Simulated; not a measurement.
# Meshes and cutoff for the phonons of MgO (P6_3mc), part 2 of 4

Aim: how dense must the meshes and how high the cutoff be for the phonons of MgO (P6_3mc)?

DFT PBEsol, scalar-relativistic, plane waves, PAW; PAW set soft_1.

So far, highest frequency on the path or at a solved wavevector (cm⁻¹): step 3 (response at finite wavevector) 707. The relaxed cell has a = 3.303, c = 5.020 Å (conventional setting).

### Step 5. Another k mesh, k-mesh 4×4×2, q mesh 2×2×2

The k mesh is changed to 4×4×2 on a small fixed q mesh, to find the coarsest that serves.

File input.yaml:

```yaml
crystal:
  lattice:
    - [3.3032685815, 0.0, 0.0]
    - [-1.6516342908, 2.8607145071, 0.0]
    - [0.0, 0.0, 5.0201178045]
  atoms:
    - { symbol: Mg, position: [0.3333333333, 0.6666666667, 0.0037098154] }
    - { symbol: Mg, position: [0.6666666667, 0.3333333333, 0.5037098154] }
    - { symbol: O, position: [0.3333333333, 0.6666666667, 0.4008901846] }
    - { symbol: O, position: [0.6666666667, 0.3333333333, 0.9008901846] }
kpoints:
  mp_grid: { grid: [4, 4, 2] }
hamiltonian:
  xc: pbesol
  pseudopotentials: { kind: paw, paw: { folder: soft_1 }, xc_functional: pbe }
scf:
  occupations: { method: fixed }
output:
  eigenvalues: true
phonons:
  method: dfpt
  dielectric: true
  rigid_motions: translations
  qmesh: [2, 2, 2]
  temperatures: { t_max: 1000, t_step: 50 }
  qpath:
    path:
      - [[0.0, 0.0, 0.0], [0.5, 0.0, 0.0], [0.33333333, 0.33333333, 0.0], [0.0, 0.0, 0.0], [0.0, 0.0, 0.5], [0.5, 0.0, 0.5], [0.33333333, 0.33333333, 0.5], [0.0, 0.0, 0.5]]
      - [[0.5, 0.0, 0.5], [0.5, 0.0, 0.0]]
      - [[0.33333333, 0.33333333, 0.5], [0.33333333, 0.33333333, 0.0]]
    npoints: 10
```

Command:

```
> dft run input.yaml --threads 4 --pin off --max-ram 16384MiB --backend cpu --events-out ev --progress --plain --runs-dir out
```

Numbers of over 12 decimals in the logs are rounded to 6 here.

Output:

```text
[...]
Crystal: 4 atoms, lattice volume = 47.439 Å³
Basis set: ecut = 420 eV, 929 PW (Γ), exchange–correlation on 48×48×72 points (8 copies of the dense FFT grid, shifted against one another)
Bands: 20, of which v1, the nominal top of the filled ones, is band 16 counted from 1 (15 counted from 0)
Symmetry: 12 space group operations
k-points: 14 of 32 (irreducible under 2 space group operations, time reversal used)
[...]
SCF iter   1: F=—  HF=-4951.590530 eV  |F-HF|=—  |Δ(HF+E_count)|=         —  Δρ=6.74e-2  dr2=1.66e0  ethr=3.10e-3  ⟨swp⟩=4.7  Hψ=1268  notcnv=0  defer=28
[...]
SCF iter  10: F=-4951.275994 eV  HF=-4951.275994 eV  |F-HF|=2.73e-12  |Δ(HF+E_count)|=  6.64e-11  Δρ=7.56e-8  dr2=2.50e-12  ethr=1.00e-12  ⟨swp⟩=7.3  Hψ=1530  notcnv=0
SCF 1 converged in 10 iterations: F = -4951.275994 eV  dr2 = 2.50e-12
[...]
DFPT response loops at Γ: preconditioner auto → Resta (q_TF=auto, 2.555 Å⁻¹)  ε∞=4.2 (no band partly filled); β = 1.00, the filter's whole step (`scf.mixing.beta` (0.50) is not read by the response loops at its default; to damp them type it under 1.00, their step now; it binds the ground state too); Broyden in place of MSR1
── the response to a field inside a basis, on 6×6×4 k-points: an SCF that follows is theirs, and a resumed run solves both again ──
Bands: 17, of which v1, the nominal top of the filled ones, is band 16 counted from 1 (15 counted from 0)
k-points: 24 of 144 (irreducible under 4 space group operations, time reversal used)
[...]
Eigensolver: Dense (24 Hₖ)
SCF iter   1: F=—  HF=-4951.281856 eV  |F-HF|=—  |Δ(HF+E_count)|=         —  Δρ=3.53e-4  dr2=2.91e-5  ethr=1.00e-1
[...]
SCF iter   4: F=-4951.281855 eV  HF=-4951.281855 eV  |F-HF|=4.38e-8  |Δ(HF+E_count)|=   2.63e-7  Δρ=1.20e-5  dr2=5.11e-8  ethr=4.46e-9
SCF 1 converged in 4 iterations: F = -4951.281855 eV  dr2 = 5.11e-8
DFPT response loops at Γ: preconditioner auto → none (the input reference at scf.mixing.eps_inf says where Resta's filter doesn't serve); β = 0.50; Broyden in place of MSR1
WARN: field response: ε∞ stands inside a basis, on 6×6×4 points; the force constants stand on the 4×4×2 k-mesh, whose period is 9.30 times the interband length at k = (0.0000, 0.0000, 0.0000), direct gap 3.356 eV, under 14: take them and everything formed from them as unconverged, and compare with a denser kpoints.mp_grid
[...]
SCF converged after 10 iterations
Free energy (F): -4951.275994 eV
[...]
Internal energy: -4951.275994 eV  (E = F + TS)
E sigma→0 (E₀):  -4951.275994 eV
Fermi energy:    4.811366 eV
[...]
--- Band table (eV; the first three rows and the last of 14) ---
  k-point 0: bands = [... 12 lower, 4.0847, 4.4098, 4.4098, 4.8114, 8.1678, 13.2024, 14.9608, 18.8479]
  k-point 1: bands = [... 12 lower, 4.2439, 4.2439, 4.2439, 4.2439, 10.6739, 10.6739, 17.8348, 17.8348]
  k-point 2: bands = [... 12 lower, 3.3307, 3.7858, 4.3923, 4.5791, 10.2774, 13.9253, 14.7310, 15.9004]
  k-point 13: bands = [... 12 lower, 3.2040, 3.2040, 4.3551, 4.3551, 12.5796, 12.5796, 15.1832, 15.1832]
--- Phonons (Γ-DFPT): 4 representative perturbations + reference, on 14 of 32 k-points (Σ response iterations 14) ---
  k mesh reduced under 2 symmetry operations, with k and −k counted as one. Each operation leaves every solved perturbation unchanged. A smaller set is not considered because the run solves the response to a homogeneous field
  ASR residual: 6.864e-5 → 0.000e0 eV/Å²; symmetrization residual: 2.614e-5 eV/Å²
  ASR residual per site (eV/Å²): 4.83e-5 4.83e-5 6.86e-5 6.86e-5
[...]
ε∞ (high-frequency dielectric tensor):
        3.024802     0.000000     0.000000
        0.000000     3.024802     0.000000
        0.000000     0.000000     3.134855
  ε⁰ (static dielectric tensor: ions relaxed, cell fixed):
        5.595501     0.000000    -0.000000
        0.000000     5.595501    -0.000000
       -0.000000    -0.000000     7.320631
  ε⁰ − ε∞ (ionic part):
        2.570699     0.000000    -0.000000
        0.000000     2.570699    -0.000000
       -0.000000    -0.000000     4.185777
  softest optical mode at Γ: 191.61 cm⁻¹; the repairs (sum rule, projections) moved no ω² at Γ by more than (2.55 cm⁻¹)²
  Born effective charges Z* (e; rows j = field, columns β = displacement):
    site 0:
         1.79717    0.00000    0.00000
         0.00000    1.79717   -0.00000
        -0.00000    0.00000    1.90381
    site 1:
         1.79717    0.00000    0.00000
         0.00000    1.79717   -0.00000
        -0.00000    0.00000    1.90381
    site 2:
        -1.79717   -0.00000   -0.00000
        -0.00000   -1.79717   -0.00000
         0.00000   -0.00000   -1.90381
    site 3:
        -1.79717   -0.00000    0.00000
        -0.00000   -1.79717    0.00000
        -0.00000    0.00000   -1.90381
  Z* charge neutrality: 4.166e-3 e pre-enforcement
  solved inside a basis spanned on kpoints, on 6×6×4 k-points, its susceptibility summed on 8×8×6: ε∞ is read to err by 9.5e-3, Z* by 1.7e-2 e (field_mesh: kpoints solves on kpoints); Z* is corrected for what the basis lacks
  optical modes at Γ without the LO–TO term, one row a degenerate level:
      ω (cm⁻¹)  modes    IR ((D/Å)²/amu)
        191.61      2             0.0000
        430.16      1             0.0000
        431.49      1            17.3339
        517.10      1             0.0000
        517.24      2             0.0000
        519.76      2            30.8930
  optical modes at Γ + LO–TO along q̂ = [1.0000, 0.0000, 0.0000]:
      ω (cm⁻¹)  modes    IR ((D/Å)²/amu)
        191.61      2             0.0000
        430.16      1             0.0000
        431.49      1            17.3339
        517.10      1             0.0000
        517.24      2             0.0000
        519.76      1            15.4465
        706.93      1            15.4465
  optical modes at Γ + LO–TO along q̂ = [0.0000, 1.0000, 0.0000]:
      ω (cm⁻¹)  modes    IR ((D/Å)²/amu)
        191.61      2             0.0000
        430.16      1             0.0000
        431.49      1            17.3339
        517.10      1             0.0000
        517.24      2             0.0000
        519.76      1            15.4465
        706.93      1            15.4465
  optical modes at Γ + LO–TO along q̂ = [0.0000, 0.0000, 1.0000]:
      ω (cm⁻¹)  modes    IR ((D/Å)²/amu)
        191.61      2             0.0000
        430.16      1             0.0000
        517.10      1             0.0000
        517.24      2             0.0000
        519.76      2            30.8930
        659.39      1            17.3339
--- Phonons (arbitrary-q DFPT): 4 irreducible q on the 2×2×2 mesh ---
[...]
interpolated dispersion: 94 rows × 12 modes
[...]
```

It took 16 s on 4 threads of Arm Neoverse V1, shared host; peak memory 0.44 GiB.

The run finished; it serves as a test, and its numbers are not taken as the result.

### Step 6. Another k mesh, k-mesh 4×4×4, q mesh 2×2×2

The k mesh is changed to 4×4×4 on a small fixed q mesh, to find the coarsest that serves.

Edit input.yaml of step 5 so:

```diff
@@ -11,3 +11,3 @@
 kpoints:
-  mp_grid: { grid: [4, 4, 2] }
+  mp_grid: { grid: [4, 4, 4] }
 hamiltonian:
```

Output:

```text
[...]
Crystal: 4 atoms, lattice volume = 47.439 Å³
Basis set: ecut = 420 eV, 929 PW (Γ), exchange–correlation on 48×48×72 points (8 copies of the dense FFT grid, shifted against one another)
Bands: 20, of which v1, the nominal top of the filled ones, is band 16 counted from 1 (15 counted from 0)
Symmetry: 12 space group operations
k-points: 24 of 64 (irreducible under 2 space group operations, time reversal used)
[...]
SCF iter   1: F=—  HF=-4951.592756 eV  |F-HF|=—  |Δ(HF+E_count)|=         —  Δρ=6.74e-2  dr2=1.66e0  ethr=3.10e-3  ⟨swp⟩=4.8  Hψ=2179  notcnv=0  defer=48
[...]
SCF iter  10: F=-4951.278328 eV  HF=-4951.278328 eV  |F-HF|=1.82e-12  |Δ(HF+E_count)|=  6.37e-11  Δρ=7.52e-8  dr2=2.47e-12  ethr=1.00e-12  ⟨swp⟩=7.2  Hψ=2594  notcnv=0
SCF 1 converged in 10 iterations: F = -4951.278328 eV  dr2 = 2.47e-12
[...]
Bands: 17, of which v1, the nominal top of the filled ones, is band 16 counted from 1 (15 counted from 0)
k-points: 60 of 384 (irreducible under 4 space group operations, time reversal used)
[...]
Eigensolver: Dense (60 Hₖ)
SCF iter   1: F=—  HF=-4951.281554 eV  |F-HF|=—  |Δ(HF+E_count)|=         —  Δρ=3.58e-4  dr2=1.72e-5  ethr=1.00e-1
[...]
SCF iter   3: F=-4951.281554 eV  HF=-4951.281554 eV  |F-HF|=2.16e-9  |Δ(HF+E_count)|=   2.18e-7  Δρ=1.17e-5  dr2=8.52e-8  ethr=1.60e-8
SCF 1 converged in 3 iterations: F = -4951.281554 eV  dr2 = 8.52e-8
[...]
SCF converged after 10 iterations
Free energy (F): -4951.278328 eV
[...]
Internal energy: -4951.278328 eV  (E = F + TS)
E sigma→0 (E₀):  -4951.278328 eV
Fermi energy:    4.808780 eV
[...]
--- Band table (eV; the first three rows and the last of 24) ---
  k-point 0: bands = [... 12 lower, 4.0837, 4.4087, 4.4087, 4.8088, 8.1670, 13.2019, 14.9592, 18.8477]
  k-point 1: bands = [... 12 lower, 4.1296, 4.1296, 4.3592, 4.3592, 9.0597, 12.2581, 15.9646, 18.9029]
  k-point 2: bands = [... 12 lower, 4.2428, 4.2428, 4.2428, 4.2428, 10.6727, 10.6727, 17.8341, 17.8341]
  k-point 23: bands = [... 12 lower, 3.2029, 3.2029, 4.3532, 4.3532, 12.5788, 12.5788, 15.1823, 15.1823]
[...]
ASR residual: 7.111e-5 → 0.000e0 eV/Å²; symmetrization residual: 2.599e-5 eV/Å²
  ASR residual per site (eV/Å²): 3.18e-5 3.18e-5 7.11e-5 7.11e-5
[...]
ε∞ (high-frequency dielectric tensor):
        3.025409     0.000000    -0.000000
        0.000000     3.025409     0.000000
       -0.000000     0.000000     3.135398
  ε⁰ (static dielectric tensor: ions relaxed, cell fixed):
        5.595821     0.000000     0.000000
        0.000000     5.595821    -0.000000
        0.000000    -0.000000     7.326872
  ε⁰ − ε∞ (ionic part):
        2.570412     0.000000     0.000000
        0.000000     2.570412    -0.000000
        0.000000    -0.000000     4.191474
[...]
Born effective charges Z* (e; rows j = field, columns β = displacement):
    site 0:
         1.79725    0.00000    0.00000
         0.00000    1.79725   -0.00000
         0.00000    0.00000    1.90414
    site 1:
         1.79725    0.00000    0.00000
         0.00000    1.79725   -0.00000
         0.00000    0.00000    1.90414
    site 2:
        -1.79725   -0.00000   -0.00000
        -0.00000   -1.79725   -0.00000
        -0.00000   -0.00000   -1.90414
    site 3:
        -1.79725   -0.00000   -0.00000
        -0.00000   -1.79725    0.00000
         0.00000    0.00000   -1.90414
  Z* charge neutrality: 1.798e-3 e pre-enforcement
[...]
optical modes at Γ without the LO–TO term, one row a degenerate level:
      ω (cm⁻¹)  modes    IR ((D/Å)²/amu)
        190.95      2             0.0000
        430.04      1             0.0000
        431.27      1            17.3399
        516.92      2             0.0000
        517.12      1             0.0000
        519.81      2            30.8957
  optical modes at Γ + LO–TO along q̂ = [1.0000, 0.0000, 0.0000]:
      ω (cm⁻¹)  modes    IR ((D/Å)²/amu)
        190.95      2             0.0000
        430.04      1             0.0000
        431.27      1            17.3399
        516.92      2             0.0000
        517.12      1             0.0000
        519.81      1            15.4478
        706.95      1            15.4478
  optical modes at Γ + LO–TO along q̂ = [0.0000, 1.0000, 0.0000]:
      ω (cm⁻¹)  modes    IR ((D/Å)²/amu)
        190.95      2             0.0000
        430.04      1             0.0000
        431.27      1            17.3399
        516.92      2             0.0000
        517.12      1             0.0000
        519.81      1            15.4478
        706.95      1            15.4478
  optical modes at Γ + LO–TO along q̂ = [0.0000, 0.0000, 1.0000]:
      ω (cm⁻¹)  modes    IR ((D/Å)²/amu)
        190.95      2             0.0000
        430.04      1             0.0000
        516.92      2             0.0000
        517.12      1             0.0000
        519.81      2            30.8957
        659.28      1            17.3399
--- Phonons (arbitrary-q DFPT): 4 irreducible q on the 2×2×2 mesh ---
[...]
interpolated dispersion: 94 rows × 12 modes
[...]
```

The job ended after 24 s (4 threads; peak memory 0.56 GiB).

The run finished; it serves as a test, and its numbers are not taken as the result.

### Step 7. Another k mesh, k-mesh 6×6×4, q mesh 2×2×2

The k mesh is changed to 6×6×4 on a small fixed q mesh, to find the coarsest that serves.

Edit input.yaml of step 6 so:

```diff
@@ -11,3 +11,3 @@
 kpoints:
-  mp_grid: { grid: [4, 4, 4] }
+  mp_grid: { grid: [6, 6, 4] }
 hamiltonian:
```

Output:

```text
[...]
Crystal: 4 atoms, lattice volume = 47.439 Å³
Basis set: ecut = 420 eV, 929 PW (Γ), exchange–correlation on 48×48×72 points (8 copies of the dense FFT grid, shifted against one another)
Bands: 20, of which v1, the nominal top of the filled ones, is band 16 counted from 1 (15 counted from 0)
Symmetry: 12 space group operations
[...]
ω (cm⁻¹)  modes    IR ((D/Å)²/amu)
[...]
optical modes at Γ + LO–TO along q̂ = [0.0000, 0.0000, 1.0000]:
      ω (cm⁻¹)  modes    IR ((D/Å)²/amu)
[...]
516.86      2             0.0000
        517.11      1             0.0000
        519.74      2            30.8945
        659.26      1            17.3400
--- Phonons (arbitrary-q DFPT): 4 irreducible q on the 2×2×2 mesh ---
[...]
interpolated dispersion: 94 rows × 12 modes
[...]
[key lines of the parts left out:]
SCF converged after 10 iterations
Free energy (F): -4951.282204 eV
Fermi energy:    4.806202 eV
```

The job ended after 34 s (4 threads; peak memory 0.51 GiB).

A gap read on the k-mesh alone can miss the band edges.

The highest optical mode at the zone centre (no LO-TO term) is 519.7 cm⁻¹, -0.0 cm⁻¹ against the base run.

The log warns of the k mesh: “the force constants stand on the 6×6×4 k-mesh, whose period is 13.26 times the interband length at k = (0.0000, 0.0000, 0.0000), direct gap 3.359 eV, under 14: take them and everything formed from them as unconverged”.

### Step 8. Another k mesh, k-mesh 8×8×6, q mesh 2×2×2

The k mesh is changed to 8×8×6 on a small fixed q mesh, to find the coarsest that serves.

Edit input.yaml of step 7 so:

```diff
@@ -11,3 +11,3 @@
 kpoints:
-  mp_grid: { grid: [6, 6, 4] }
+  mp_grid: { grid: [8, 8, 6] }
 hamiltonian:
```

Output:

```text
[...]
Crystal: 4 atoms, lattice volume = 47.439 Å³
Basis set: ecut = 420 eV, 929 PW (Γ), exchange–correlation on 48×48×72 points (8 copies of the dense FFT grid, shifted against one another)
Bands: 20, of which v1, the nominal top of the filled ones, is band 16 counted from 1 (15 counted from 0)
Symmetry: 12 space group operations
[...]
ω (cm⁻¹)  modes    IR ((D/Å)²/amu)
[...]
optical modes at Γ + LO–TO along q̂ = [0.0000, 0.0000, 1.0000]:
      ω (cm⁻¹)  modes    IR ((D/Å)²/amu)
[...]
516.86      2             0.0000
        517.09      1             0.0000
        519.74      2            30.8951
        659.23      1            17.3448
--- Phonons (arbitrary-q DFPT): 4 irreducible q on the 2×2×2 mesh ---
[...]
interpolated dispersion: 94 rows × 12 modes
[...]
[key lines of the parts left out:]
SCF converged after 10 iterations
Free energy (F): -4951.282383 eV
Fermi energy:    4.806014 eV
```

Elapsed: 74 s, on 4 threads; peak memory 0.76 GiB; 4.7 min of CPU time.

Frequencies (cm⁻¹) solved at each irreducible wavevector; negative means imaginary. Frequencies by wavevector, by row:

| q in reciprocal lattice units | star | mode 1 | mode 2 | mode 3 | mode 4 | mode 10 | mode 11 | mode 12 |
| --- | --- | --- | --- | --- | --- | --- | --- | --- |
| 0 0 0 | 1 | 0 | 0 | 0 | 190.8 | 517.1 | 519.7 | 519.7 |
| 0 0 -0.5 | 1 | 137 | 137 | 137 | 137 | 518.1 | 617.3 | 617.3 |
| 0 -0.5 0 | 3 | 143.8 | 234.2 | 273.3 | 328 | 524 | 542.2 | 557.5 |
| 0 -0.5 -0.5 | 3 | 167.2 | 167.2 | 222 | 222 | 517.9 | 538 | 538 |

The highest optical mode at the zone centre (no LO-TO term) is 519.7 cm⁻¹, -0.0 cm⁻¹ against the base run.

[end of part 2 of 4]

[Logs are printed without paths, hosts, clocks, repeated set-up lines and the standing remarks that a program may print on its own settings, such as how far it seeks lower states.]

[Hosts, paths, dates, database ids (printed as entryN), source tags and the programs' standing remarks are cut or masked in the printed files.]
